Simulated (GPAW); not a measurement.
# AgCl (Chlorargyrite): what the settings do to the optical spectrum

How far do the settings move the optical read-outs of AgCl (Chlorargyrite)? The cell comes from an older database entry, whose edges can differ from later determinations, mostly by under a per cent.

Main program and level: GPAW 26.7.0; DFT, PBE, plane-wave PAW (GPAW data sets), scalar-relativistic, RPA, optical limit.

Report form: the programs' logs are mostly left out.

The database entry behind the starting cell differs from later determinations by our own check (an axis about 1.4 % short against later determinations), so it need not match the best structure at ambient conditions.

**1. The starting structure**

The structure is cubic, space group Fm-3m (No. 225). The conventional cell has a = 5.470 Å, b = 5.470 Å, c = 5.470 Å, α = 90.00°, β = 90.00°, γ = 90.00°. Nearest to Ag lie 6 Cl at 2.73 Å. Nearest to Cl lie 6 Ag at 2.73 Å. Farther neighbours and most contacts between anions are not listed.

Coordinates:

```cif
data_structure
_symmetry_space_group_name_H-M 'P 1'
_symmetry_Int_Tables_number 1
_cell_length_a 3.8679
_cell_length_b 3.8679
_cell_length_c 3.8679
_cell_angle_alpha 60.000
_cell_angle_beta 60.000
_cell_angle_gamma 60.000
_cell_volume 40.92
loop_
_atom_site_label
_atom_site_type_symbol
_atom_site_fract_x
_atom_site_fract_y
_atom_site_fract_z
_atom_site_occupancy
Ag1 Ag 0.00000 0.00000 0.00000 1
Cl2 Cl 0.50000 0.50000 0.50000 1
```

**2. Bands for the response**

The response needs many more empty bands than the density does.

This step: DFT, PBE, plane-wave PAW (GPAW data sets), scalar-relativistic, bands at fixed density (GPAW 26.7.0).

File nscf.py:

```python
from ase.dft.bandgap import bandgap
from gpaw import GPAW, FermiDirac

calc = GPAW('gs.gpw').fixed_density(kpts={'size': (11, 11, 11), 'gamma': True}, nbands=50, convergence={'bands': 44},
                                    occupations=FermiDirac(0.001), txt='nscf.txt')
print('gap (eV)', bandgap(calc, output=None)[0])
print('direct gap (eV)', bandgap(calc, direct=True, output=None)[0])
print('top band over the Fermi level (eV)', min(calc.get_eigenvalues(kpt=k)[43] for k in range(len(calc.get_ibz_k_points()))) - calc.get_fermi_level())
calc.write('full.gpw', mode='all')
```

Started as:

```console
> OMP_NUM_THREADS=1 python nscf.py
```

Run time: 42 s. Hardware: 1 thread of Arm Neoverse V2, shared host; peak memory 0.2 GiB.

Numbers from this step:

- gap on the k-mesh: 0.9162 eV
- direct gap on the mesh: 3.224 eV

**3. Dielectric function, RPA**

Transitions between filled and empty bands, summed over the zone, give the optical response, so mesh, band count and broadening shape it.

The induced potential is part of this response.

This step: DFT, PBE, plane-wave PAW (GPAW data sets), scalar-relativistic, RPA, optical limit (GPAW 26.7.0).

File df.py:

```python
from gpaw.response.df import DielectricFunction

df = DielectricFunction('full.gpw', frequencies={'type': 'nonlinear', 'domega0': 0.03, 'omega2': 8},
                        ecut=50,
                        eta=0.15,
                        nbands=44,
                        txt='df.txt')
for direction in ['x']:
    df.get_dielectric_function(xc='RPA', direction=direction, filename=f'df_{direction}.csv')
```

Started as:

```console
> OMP_NUM_THREADS=1 python df.py
```

The job ended after 7.6 s (1 thread; peak memory 0.24 GiB).

Read-outs, printed or worked out from the files:

```
electronic dielectric constant ε∞, mean over x, y and z (by symmetry where fewer were run) : 4.923
main peak of Im epsilon, first axis                                                        : 4.742 eV
```

Values under the direct gap are tails of Lorentzian lines. Im ε, E ∥ x against photon energy; read off at these points:

```csv
photon energy (eV),"Im ε, E ∥ x"
0.000,0
0.250,0.00932
0.500,0.0190
0.750,0.0294
1.000,0.0411
1.250,0.0547
1.500,0.0712
1.750,0.0921
2.000,0.120
2.250,0.162
2.500,0.229
2.750,0.364
3.000,0.771
3.250,2.01
3.500,2.75
3.750,2.71
4.000,4.36
4.250,4.43
4.500,5.79
4.750,7.63
5.000,6.20
5.250,6.22
5.500,4.43
5.750,3.81
6.000,3.37
6.250,4.04
6.387,4.53
6.500,4.08
6.750,2.85
7.000,2.91
7.250,2.70
7.500,3.26
7.750,3.25
8.000,3.51
8.250,3.95
8.500,4.30
8.641,4.42
8.750,4.26
9.000,3.69
9.250,3.41
9.500,3.09
9.750,2.74
10.000,2.90
10.165,3.44
10.250,3.37
10.500,2.96
10.750,2.52
11.000,2.03
11.250,1.80
11.500,1.78
11.750,1.92
12.000,2.07
12.250,2.23
12.500,2.18
12.750,1.90
13.000,1.94
13.250,1.95
13.500,1.55
13.750,1.45
```

**4. Scissors of 0.4 eV**

The gap is opened by hand; the transitions move up and the static response falls.

df.py, as its differences from that of step 3:

```diff
@@ -6,2 +6,3 @@
                         nbands=44,
+                        eshift=0.4,
                         txt='df.txt')
```

Started as:

```console
> OMP_NUM_THREADS=1 python df.py
```

The job ended after 7.6 s (1 thread; peak memory 0.24 GiB).

This step gave:

| Item | Value |
| --- | --- |
| electronic dielectric constant ε∞, mean over x, y and z (by symmetry where fewer were run) | 4.689 |
| main peak of Im epsilon, first axis | 5.141 eV |

The Im ε has structure finer than the step of the table below, so its rows give means over 0.5 eV, whole bins alone (the curve runs from 0 to 14.0 eV). Peaks (eV: height): base run 4.75: 7.65, 6.39: 4.53, 8.64: 4.42; scissors of 0.4 eV 5.12: 7.63, 6.82: 4.51, 9.02: 4.43.

The runs together. Table of Im ε by photon energy; means over each step:

```csv
photon energy (eV),base run,scissors of 0.4 eV
0.5,0.0191,0.0149
1.0,0.0414,0.0317
1.5,0.0719,0.0533
2.0,0.123,0.0852
2.5,0.240,0.142
3.0,0.952,0.291
3.5,2.56,1.28
4.0,3.87,2.74
4.5,5.99,4.26
5.0,6.52,6.49
5.5,4.78,6.25
6.0,3.57,4.31
6.5,3.85,3.71
7.0,2.82,3.56
7.5,3.12,2.83
8.0,3.56,3.23
8.5,4.25,3.70
9.0,3.78,4.28
9.5,3.08,3.61
10.0,2.98,2.96
10.5,2.95,3.10
11.0,2.06,2.78
11.5,1.81,1.95
12.0,2.08,1.85
12.5,2.12,2.14
13.0,1.93,2.07
13.5,1.63,1.93
```

ε∞ goes from 4.92 to 4.69 and the main peak goes from 4.74 to 5.14 eV, at about the same cost with the bands' step included (this step alone took 7.6 s, against 7.6 s).

**5. Scissors of 0.8 eV**

A scissors shift moves all empty bands up rigidly, as a cheap stand-in for the quasiparticle correction.

df.py, as its differences from that of step 4:

```diff
@@ -6,3 +6,3 @@
                         nbands=44,
-                        eshift=0.4,
+                        eshift=0.8,
                         txt='df.txt')
```

Started as:

```console
> OMP_NUM_THREADS=1 python df.py
```

Wall time 7.6 s (1 thread); peak memory 0.24 GiB.

Numbers from this step:

- electronic dielectric constant ε∞, mean over x, y and z (by symmetry where fewer were run): 4.485
- main peak of Im epsilon, first axis: 5.542 eV

The Im ε has structure finer than the step of the table below, so its rows give means over 0.25 eV, whole bins alone (the curve runs from 0 to 14.0 eV). Peaks (eV: height): base run 4.746: 7.65, 6.387: 4.53, 8.641: 4.42; scissors of 0.8 eV 5.565: 7.59, 7.210: 4.53, 9.416: 4.44.

The runs together. Im ε against photon energy; means over each step:

```csv
photon energy (eV),base run,scissors of 0.8 eV
0.25,0.00935,0.00586
0.50,0.0190,0.0118
0.75,0.0295,0.0182
1.00,0.0412,0.0250
1.25,0.0548,0.0324
1.50,0.0713,0.0409
1.75,0.0924,0.0509
2.00,0.121,0.0628
2.25,0.163,0.0776
2.50,0.231,0.0966
2.75,0.374,0.123
3.00,0.827,0.160
3.25,1.89,0.221
3.50,2.69,0.340
3.75,2.91,0.684
4.00,4.14,1.72
4.25,4.56,2.49
4.50,5.89,2.89
4.75,7.23,3.93
5.00,6.29,4.38
5.25,6.06,5.63
5.50,4.58,7.16
5.75,3.83,6.42
6.00,3.43,6.22
6.25,4.09,4.82
6.50,4.02,4.03
6.75,2.93,3.37
7.00,2.88,3.95
7.25,2.78,4.22
7.50,3.21,3.07
7.75,3.29,2.87
8.00,3.53,2.78
8.25,3.94,3.14
8.50,4.30,3.27
8.75,4.24,3.48
9.00,3.73,3.86
9.25,3.40,4.24
9.50,3.09,4.32
9.75,2.78,3.82
10.00,2.94,3.49
10.25,3.30,3.12
10.50,2.95,2.87
10.75,2.51,2.82
11.00,2.03,3.33
11.25,1.81,3.02
11.50,1.79,2.64
11.75,1.92,2.11
12.00,2.08,1.84
12.25,2.21,1.78
12.50,2.15,1.90
12.75,1.93,2.05
13.00,1.93,2.21
13.25,1.91,2.19
13.50,1.59,1.99
13.75,1.47,1.93
```

ε∞ goes from 4.92 to 4.48 and the main peak goes from 4.74 to 5.54 eV, at about the same cost with the bands' step included (this step alone took 7.6 s, against 7.6 s).

**6. Scissors of 1.2 eV**

df.py, as its differences from that of step 5:

```diff
@@ -6,3 +6,3 @@
                         nbands=44,
-                        eshift=0.8,
+                        eshift=1.2,
                         txt='df.txt')
```

Started as:

```console
> OMP_NUM_THREADS=1 python df.py
```

Elapsed: 7.6 s, on 1 thread; peak memory 0.24 GiB.

Read-outs, printed or worked out from the files:

- electronic dielectric constant ε∞, mean over x, y and z (by symmetry where fewer were run): 4.306
- main peak of Im epsilon, first axis: 5.941 eV

The Im ε has structure finer than the step of the table below, so its rows give means over 0.5 eV, whole bins alone (the curve runs from 0 to 14.0 eV). Peaks (eV: height): base run 4.75: 7.65, 6.39: 4.53, 8.64: 4.42; scissors of 1.2 eV 5.92: 7.59, 7.61: 4.53, 9.82: 4.44.

The runs together. Im ε against photon energy; means over each step:

```csv
photon energy (eV),base run,scissors of 1.2 eV
0.5,0.0191,0.00968
1.0,0.0414,0.0202
1.5,0.0719,0.0327
2.0,0.123,0.0489
2.5,0.240,0.0720
3.0,0.952,0.110
3.5,2.56,0.187
4.0,3.87,0.475
4.5,5.99,2.01
5.0,6.52,3.35
5.5,4.78,4.92
6.0,3.57,6.78
6.5,3.85,5.62
7.0,2.82,3.75
7.5,3.12,4.08
8.0,3.56,3.02
8.5,4.25,2.94
9.0,3.78,3.36
9.5,3.08,4.01
10.0,2.98,4.12
10.5,2.95,3.34
11.0,2.06,2.85
11.5,1.81,3.19
12.0,2.08,2.42
12.5,2.12,1.82
13.0,1.93,1.96
13.5,1.63,2.20
```

ε∞ goes from 4.92 to 4.31 and the main peak goes from 4.74 to 5.94 eV, at about the same cost with the bands' step included (this step alone took 7.6 s, against 7.6 s).

**7. Scissors of 1.6 eV**

df.py, as its differences from that of step 6:

```diff
@@ -6,3 +6,3 @@
                         nbands=44,
-                        eshift=1.2,
+                        eshift=1.6,
                         txt='df.txt')
```

Started as:

```console
> OMP_NUM_THREADS=1 python df.py
```

The job ended after 7.6 s (1 thread; peak memory 0.24 GiB).

This step gave:

| Quantity | Value |
| --- | --- |
| electronic dielectric constant ε∞, mean over x, y and z (by symmetry where fewer were run) | 4.147 |
| main peak of Im epsilon, first axis | 6.342 eV |

The Im ε has structure finer than the step of the table below, so its rows give means over 0.25 eV, whole bins alone (the curve runs from 0 to 14.0 eV). Peaks (eV: height): base run 4.746: 7.65, 6.387: 4.53, 8.641: 4.42; scissors of 1.6 eV 6.334: 7.63, 7.966: 4.50, 10.235: 4.44.

The runs together. Table of Im ε by photon energy; means over each step:

```csv
photon energy (eV),base run,scissors of 1.6 eV
0.25,0.00935,0.00396
0.50,0.0190,0.00799
0.75,0.0295,0.0122
1.00,0.0412,0.0166
1.25,0.0548,0.0213
1.50,0.0713,0.0265
1.75,0.0924,0.0323
2.00,0.121,0.0388
2.25,0.163,0.0464
2.50,0.231,0.0554
2.75,0.374,0.0663
3.00,0.827,0.0799
3.25,1.89,0.0975
3.50,2.69,0.121
3.75,2.91,0.156
4.00,4.14,0.210
4.25,4.56,0.311
4.50,5.89,0.579
4.75,7.23,1.51
5.00,6.29,2.30
5.25,6.06,2.91
5.50,4.58,3.64
5.75,3.83,4.29
6.00,3.43,5.37
6.25,4.09,6.91
6.50,4.02,6.64
6.75,2.93,6.29
7.00,2.88,5.13
7.25,2.78,4.20
7.50,3.21,3.39
7.75,3.29,3.81
8.00,3.53,4.31
8.25,3.94,3.28
8.50,4.30,2.85
8.75,4.24,2.80
9.00,3.73,3.04
9.25,3.40,3.27
9.50,3.09,3.43
9.75,2.78,3.77
10.00,2.94,4.18
10.25,3.30,4.37
10.50,2.95,3.94
10.75,2.51,3.57
11.00,2.03,3.17
11.25,1.81,2.96
11.50,1.79,2.75
11.75,1.92,3.31
12.00,2.08,3.09
12.25,2.21,2.75
12.50,2.15,2.20
12.75,1.93,1.89
13.00,1.93,1.78
13.25,1.91,1.88
13.50,1.59,2.02
13.75,1.47,2.20
```

ε∞ goes from 4.92 to 4.15 and the main peak goes from 4.74 to 6.34 eV, at about the same cost with the bands' step included (this step alone took 7.6 s, against 7.6 s).

**8. Scissors of 2 eV**

df.py, as its differences from that of step 7:

```diff
@@ -6,3 +6,3 @@
                         nbands=44,
-                        eshift=1.6,
+                        eshift=2.0,
                         txt='df.txt')
```

Started as:

```console
> OMP_NUM_THREADS=1 python df.py
```

Wall time 7.6 s (1 thread); peak memory 0.24 GiB.

This step gave:

```
electronic dielectric constant ε∞, mean over x, y and z (by symmetry where fewer were run) : 4.005
main peak of Im epsilon, first axis                                                        : 6.742 eV
```

The Im ε has structure finer than the step of the table below, so its rows give means over 0.5 eV, whole bins alone (the curve runs from 0 to 14.0 eV). Peaks (eV: height): base run 4.75: 7.65, 6.39: 4.53, 8.64: 4.42; scissors of 2 eV 6.76: 7.58, 8.39: 4.54, 10.59: 4.44.

The runs together. Im ε against photon energy; means over each step:

```csv
photon energy (eV),base run,scissors of 2 eV
0.5,0.0191,0.00672
1.0,0.0414,0.0139
1.5,0.0719,0.0220
2.0,0.123,0.0318
2.5,0.240,0.0444
3.0,0.952,0.0619
3.5,2.56,0.0889
4.0,3.87,0.137
4.5,5.99,0.252
5.0,6.52,0.962
5.5,4.78,2.57
6.0,3.57,3.88
6.5,3.85,5.99
7.0,2.82,6.53
7.5,3.12,4.78
8.0,3.56,3.59
8.5,4.25,3.86
9.0,3.78,2.84
9.5,3.08,3.13
10.0,2.98,3.57
10.5,2.95,4.26
11.0,2.06,3.80
11.5,1.81,3.10
12.0,2.08,3.00
12.5,2.12,2.97
13.0,1.93,2.08
13.5,1.63,1.83
```

ε∞ goes from 4.92 to 4.00 and the main peak goes from 4.74 to 6.74 eV, at about the same cost with the bands' step included (this step alone took 7.6 s, against 7.6 s).

**9. Runs side by side**

Times include the step that made the bands; memory is that of the last step alone.

Times are for 1 thread of Arm Neoverse V2, shared host. The runs compared:

```csv
no.,run,"electronic dielectric constant ε∞, mean over x, y and z (by symmetry where fewer were run)","main peak of Im epsilon, first axis (eV)",time,memory (GiB)
1,"dielectric function, RPA",4.923,4.742,50 s,0.24
2,scissors of 0.4 eV,4.689,5.141,50 s,0.24
3,scissors of 0.8 eV,4.485,5.542,50 s,0.24
4,scissors of 1.2 eV,4.306,5.941,50 s,0.24
5,scissors of 1.6 eV,4.147,6.342,50 s,0.24
6,scissors of 2 eV,4.005,6.742,50 s,0.24
```

**10. Summary of results**

| Item | Value |
| --- | --- |
| electronic dielectric constant ε∞, mean over x, y and z (by symmetry where fewer were run) (RPA) | 4.92 |
| main peak of Im epsilon, first axis | 4.74 eV |

**Reading.** ε∞ moves most in “scissors of 2 eV” (-19 %), “scissors of 1.6 eV” (-16 %) and “scissors of 1.2 eV” (-13 %). On the mesh the gap is 0.92 eV and the least direct gap 3.22 eV, so on this mesh the band edges lie at different points. Across the runs of step 9 the electronic dielectric constant ε∞, mean over x, y and z (by symmetry where fewer were run) runs from 4.00 (scissors of 2 eV) to 4.92 (dielectric function, RPA). Excitons and phonon-assisted transitions are missing; PBE gaps are as a rule too small, which pulls the onset down and ε∞ up. The sum runs over mesh points, so small or evenly spaced maxima can still be ripples of the mesh. In this version of GPAW the matrix elements of the optical limit are incomplete, which can lower ε − 1 by up to a tenth where first-row anions or d states rule, and shift it by more in d metals.

[Machine, clock and banner lines and Python warnings are left out of the logs.]

[Logs are printed without paths, hosts, clocks, repeated set-up lines and the standing remarks that a program may print on its own settings, such as how far it seeks lower states.]

[Hosts, paths, dates, database ids (printed as entryN), source tags and the programs' standing remarks are cut or masked in the printed files.]
